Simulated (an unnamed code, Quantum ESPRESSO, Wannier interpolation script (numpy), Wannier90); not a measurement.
# Spin Hall response of MgRh, part 2 of 3

How well does MgRh turn a charge current into a spin current?

Quantum ESPRESSO and Wannier90; PBE, plane waves, spinors with spin–orbit coupling; Wannier interpolation.

So far. Step 2 (The state with spin–orbit coupling): The run, held to time reversal, converged; its Fermi energy lies at 14.15 eV on this program's zero.

## (7) Check of the interpolation

Level of this step: PBE plane-wave DFT on spinors with spin-orbit coupling, PseudoDojo norm-conserving fully relativistic potentials; Wannier interpolation (Wannier90).

Before any sum the model is held against the path.

The input, w.win:

```
(the same file with)
geninterp = true
```

Run with:

```sh
> OMP_NUM_THREADS=1 postw90.x w > geninterp.out
```

Log:

```text
[excerpt: banners, tables of k-points and intermediate centres left out]
                                    SYSTEM
                                    ------
                              Lattice Vectors (Ang)
                    a_1     3.099200   0.000000   0.000000
                    a_2     0.000000   3.099200   0.000000
                    a_3     0.000000   0.000000   3.099200
                   Unit Cell Volume:      29.76794  (Ang^3)
                        Reciprocal-Space Vectors (Ang^-1)
                    b_1     2.027357   0.000000   0.000000
                    b_2     0.000000   2.027357   0.000000
                    b_3     0.000000   0.000000   2.027357
 *----------------------------------------------------------------------------*
 |   Site       Fractional Coordinate          Cartesian Coordinate (Ang)     |
 +----------------------------------------------------------------------------+
 | mg   1   0.00000   0.00000   0.00000   |    0.00000   0.00000   0.00000    |
 | rh   1   0.50000   0.50000   0.50000   |    1.54960   1.54960   1.54960    |
 *----------------------------------------------------------------------------*
 *-------------------------------- POSTW90 -----------------------------------*
 |  Number of Wannier Functions               :                26             |
 |  Number of electrons per state             :                 1             |
 |  Scissor shift applied to conduction bands :             0.000             |
 |  Number of valence bands                   :       not defined             |
 |  Fermi energy (eV)                         :             0.000             |
 |  Output verbosity (1=low, 5=high)          :                 1             |
 |  Timing Level (1=low, 5=high)              :                 1             |
[... cut ...]
 |  Global interpolation k-points defined     :                 F             |
 *----------------------------------------------------------------------------*
 *----------------------------------------------------------------------------*
 *------------------------Generic Band Interpolation--------------------------*
 |  Compute Properties at given k-points      :                 T             |
 |  Calculate band gradients                  :                 F             |
 |  Write data into a single file             :                 T             |
 *----------------------------------------------------------------------------*
 *---------------------------------- K-MESH ----------------------------------*
 +----------------------------------------------------------------------------+
 |                    Distance to Nearest-Neighbour Shells                    |
 |                    ------------------------------------                    |
 |          Shell             Distance (Ang^-1)          Multiplicity         |
 |          -----             -----------------          ------------         |
 +----------------------------------------------------------------------------+
 | The b-vectors are chosen automatically                                     |
 | The following shells are used:                       1                     |
 +----------------------------------------------------------------------------+
 |                        Shell   # Nearest-Neighbours                        |
 |                        -----   --------------------                        |
 |                          1               6                                 |
 +----------------------------------------------------------------------------+
 | Completeness relation is fully satisfied [Eq. (B1), PRB 56, 12847 (1997)]  |
 +----------------------------------------------------------------------------+
 |                  b_k Vectors (Ang^-1) and Weights (Ang^2)                  |
 |                  ----------------------------------------                  |
 |            No.         b_k(x)      b_k(y)      b_k(z)        w_b           |
 |            ---        --------------------------------     --------        |
 +----------------------------------------------------------------------------+
 |                           b_k Directions (Ang^-1)                          |
 |                           -----------------------                          |
 |            No.           x           y           z                         |
 |            ---        --------------------------------                     |
 +----------------------------------------------------------------------------+
 Reading restart information from file w.chk :
 written on   at 21:23:01 ... done
 *---------------------------------------------------------------------------*
 |                      Generic Band Interpolation routines                  |
 *---------------------------------------------------------------------------*
 |                                All done.                                  |
 *---------------------------------------------------------------------------*
 *===========================================================================*
 *===========================================================================*
 All done: postw90 exiting
```

Wannier model against the run's bands. The electronic bands at the labelled points (eV, zero at the Fermi level; # counts the bands kept):

```
  point     #9    #10    #11    #12   #13   #14    #15    #16
      Γ  -0.44  -0.44  -0.19  -0.19  7.98  7.98   8.32   8.32
halfway  -0.86  -0.86  -0.26  -0.26  4.41  4.41  10.05  10.05
      X  -1.33  -1.32  -0.20  -0.20  1.46  1.46  15.25  15.25
halfway  -0.75  -0.75  -0.40  -0.40  1.45  1.45   8.89   8.89
      M   0.42   0.42   0.53   0.53  0.63  0.63   4.86   4.86
halfway  -0.91  -0.91  -0.75  -0.75  4.77  4.78   6.71   6.71
      Γ  -0.44  -0.44  -0.19  -0.19  7.98  7.98   8.32   8.32
halfway  -1.26  -1.26  -1.02  -1.02  6.31  6.31   6.39   6.39
      R   0.56   0.56   3.88   3.88  4.46  4.46   4.46   4.46
halfway  -1.09  -1.09   1.27   1.27  1.76  1.76   9.70   9.70
      X  -1.33  -1.32  -0.20  -0.20  1.46  1.46  15.25  15.25
```

The same for DFT:

```
point     #9    #10    #11    #12   #13   #14   #15   #16
    Γ  -0.44  -0.44  -0.19  -0.19  7.98  7.98  8.32  8.32
    X  -1.33  -1.33  -0.20  -0.20  1.56  1.56  9.21  9.21
    M   0.46   0.46   0.53   0.53  0.67  0.67  4.46  4.46
    Γ  -0.44  -0.44  -0.19  -0.19  7.98  7.98  8.32  8.32
    R   0.58   0.58   4.16   4.16  4.65  4.65  4.65  4.65
    X  -1.33  -1.33  -0.20  -0.20  1.56  1.56  9.21  9.21
```

This step gave:

* miss along the path near the Fermi energy, r.m.s.: 0.0211 eV
* miss along the path near the Fermi energy, largest: 0.1059 eV

## (8) Sums over the zone

The spin Berry curvature peaks sharply where spin–orbit coupling splits states near the Fermi energy, so the sum is repeated on finer meshes, and a temperature smooths the occupation step.

A script takes Wannier90's subspace and gauge as they are, with no iterations of its own, and reads the exact spin matrices. Pairs of states closer than 0.02 eV are damped in the spin and orbital sums (the key broadening serves the optics alone). Meshes are rounded to multiples of the Wannier mesh, and the results are averaged over the point group, which imposes its zeros and equalities. 

The input, berry.in:

```
seed = w
model = wannier90
reduce_mesh = true
fermi_energy = 14.15057
temperature = 100
threads = 2
electrons = 11
meshes = 30 30 30  70 70 70  100 100 100
outer_window = 6.83 49.46
frozen_window = 6.83 17.15
broadening = 0.1
```

Run with:

```sh
> python berry.py berry.in
```

Log:

```text
Wannier interpolation of Berry-phase quantities

 bands 54, functions 26, k-points 125 (5 5 5), neighbours 6
 states in the outer window: 44 to 52; frozen: 12 to 14
 subspace: Omega_I = 24.2057 A^2 [...]; least singular value of the projections 2.06e-01; [...]; share on the trial orbitals 0.9869
 total spread 30.9210 A^2
   n      centre (A)                     spread (A^2)
   1    0.2489    0.4883    0.2578     1.4449
   2   -0.2272    0.3080    0.4695     1.4449
   3    0.1046    0.0104   -0.5945     1.4530
   4   -0.2009    0.2271   -0.5235     1.4468
   5   -0.5972    0.0088    0.0876     1.4533
   6    0.6022    0.0342    0.0110     1.4539
[...]
sums are averaged over 96 operations of the point group (48 with time reversal)
 Fermi level of the model for 11 electrons at 100 K: 13.9768 eV (-174 meV from the typed one)
 model ready after 13 s

 anomalous Hall conductivity at the Fermi level (S/cm)
   mesh            T = 0: yz          zx          xy    |  T: yz          zx          xy       seconds   points summed
   30   30   30          0.0         0.0         0.0  |         0.0         0.0         0.0      30.8     27000
   70   70   70          0.0         0.0         0.0  |         0.0         0.0         0.0      17.2     15000
  100  100  100          0.0         0.0         0.0  |         0.0         0.0         0.0      40.4     35750
 mesh 30 30 30: spin Hall z:xy x:yz y:zx     121.2     121.2     121.2; orbital    -683.6    -683.6    -683.6; Nernst   0.000   0.000   0.000
 mesh 70 70 70: spin Hall z:xy x:yz y:zx     118.8     118.8     118.8; orbital    -677.8    -677.8    -677.8; Nernst   0.000   0.000   0.000
 mesh 100 100 100: spin Hall z:xy x:yz y:zx     119.5     119.5     119.5; orbital    -678.7    -678.7    -678.7; Nernst   0.000   0.000   0.000
 largest part removed by the averaging on the shifted mesh 30 30 30 (noise of model and mesh): ahc 1, shc 11, ohc 18

 at the Fermi level, T = 100 K: states below 11.000, density of states 1.012 /eV a cell
[...]
plasma energies xx yy zz (eV):    6.793    6.793    6.793
[...]
spin Hall conductivity ((hbar/e) S/cm); rows current, columns field
   x         0.0        0.0        0.0
             0.0        0.0      119.5
             0.0     -119.5        0.0
   y         0.0        0.0     -119.5
             0.0        0.0        0.0
           119.5        0.0        0.0
   z         0.0      119.5        0.0
          -119.5        0.0        0.0
             0.0        0.0        0.0
 orbital (atom-centred) Hall conductivity ((hbar/e) S/cm); rows current, columns field
   x         0.0        0.0        0.0
             0.0        0.0     -678.7
             0.0      678.7        0.0
   y         0.0        0.0      678.7
             0.0        0.0        0.0
          -678.7        0.0        0.0
   z         0.0     -678.7        0.0
           678.7        0.0        0.0
             0.0        0.0        0.0
[...]
done after 102 s
```

The job ended after 1.7 min (2 threads; peak memory 0.4 GiB).

Counting electrons on the dense mesh moves the Fermi energy by -174 meV from the typed one; the mesh and smearing of the self-consistent run and the miss of the model all enter. All sums of the script use the moved value.

The model follows the run's bands within 1.5 eV of the Fermi energy to 21 meV r.m.s. and 106 meV at worst, inside the 50 and 400 meV that were set as limits.

On the meshes from coarse to fine the spin Hall component z:xy at 100 K reads 121, 119 and 120 (hbar/e) S/cm. The last step changes it by under 1 %, so at the Fermi energy the sum has settled for this model.

T = 100 K, mesh [100, 100, 100]. Spin Hall conductivity, z:xy = x:yz = y:zx against shift of the Fermi energy, zero at the neutral filling:

shift of the Fermi energy (eV), spin Hall conductivity, z:xy = x:yz = y:zx ((hbar/e) S/cm) and a bar from the least value:
```
    -1.50       -384 
    -1.40       -318 #
    -1.30       -298 ##
    -1.20         58 #########
    -1.10        540 ###################
    -1.00        887 ##########################
    -0.90       1094 ##############################
    -0.80        813 ########################
    -0.65        319 ##############
    -0.55        320 ##############
    -0.45        393 ################
    -0.35        279 #############
    -0.25        210 ############
    -0.15        162 ###########
    -0.05        129 ##########
     0.00        120 ##########
     0.05        112 ##########
     0.15         99 ##########
     0.25         87 ##########
     0.35         78 #########
     0.45         69 #########
     0.55         54 #########
     0.65         38 #########
     0.80         31 ########
     0.90         20 ########
     1.00         13 ########
     1.10          7 ########
     1.20         -2 ########
     1.30         -9 ########
     1.40        -14 ########
     1.50        -16 #######
```

Lorentzian half width 0.1 eV; sound only where both levels lie in the frozen window. Interband conductivity, Re xx = Re yy = Re zz against photon energy:

photon energy (eV), interband conductivity, Re xx = Re yy = Re zz (S/cm) and a bar from the least value:
```
    0.000        496 
    0.200        769 ###
    0.400       1676 ###########
    0.600       2050 ##############
    0.800       1980 ##############
    1.000       1787 ############
    1.200       1905 #############
    1.400       1989 ##############
    1.600       2152 ###############
    1.800       2762 #####################
    2.000       3009 #######################
    2.200       3136 #########################
    2.400       3252 ##########################
    2.600       3149 #########################
    2.800       3037 ########################
    3.000       3116 ########################
    3.200       3030 ########################
    3.400       2910 ######################
    3.600       3196 #########################
    3.800       3104 ########################
    4.000       2885 ######################
    4.200       3078 ########################
    4.400       3494 ############################
    4.600       3721 ##############################
    4.800       3685 ##############################
    5.000       3278 ##########################
    5.200       3061 ########################
    5.400       2765 #####################
    5.600       2518 ###################
    5.800       2324 #################
    6.000       2169 ################
```

(Continued in part 3 of 3.)

[Logs and program files are shortened in this print: banners, set-up blocks, solver, clock and traceback lines can be left out without a mark of their own.]

[Logs are printed without paths, hosts, clocks, repeated set-up lines and the standing remarks that a program may print on its own settings, such as how far it seeks lower states.]

[Hosts, paths, dates, database ids (printed as entryN), source tags and the programs' standing remarks are cut or masked in the printed files.]

[Where a cell is said to come from a database of computed structures, the database is the Materials Project.]

[Lattice constants of own cells that a recipe calls measured were typed without a cited source.]

[This study's Quantum ESPRESSO runs used version 7.5.]
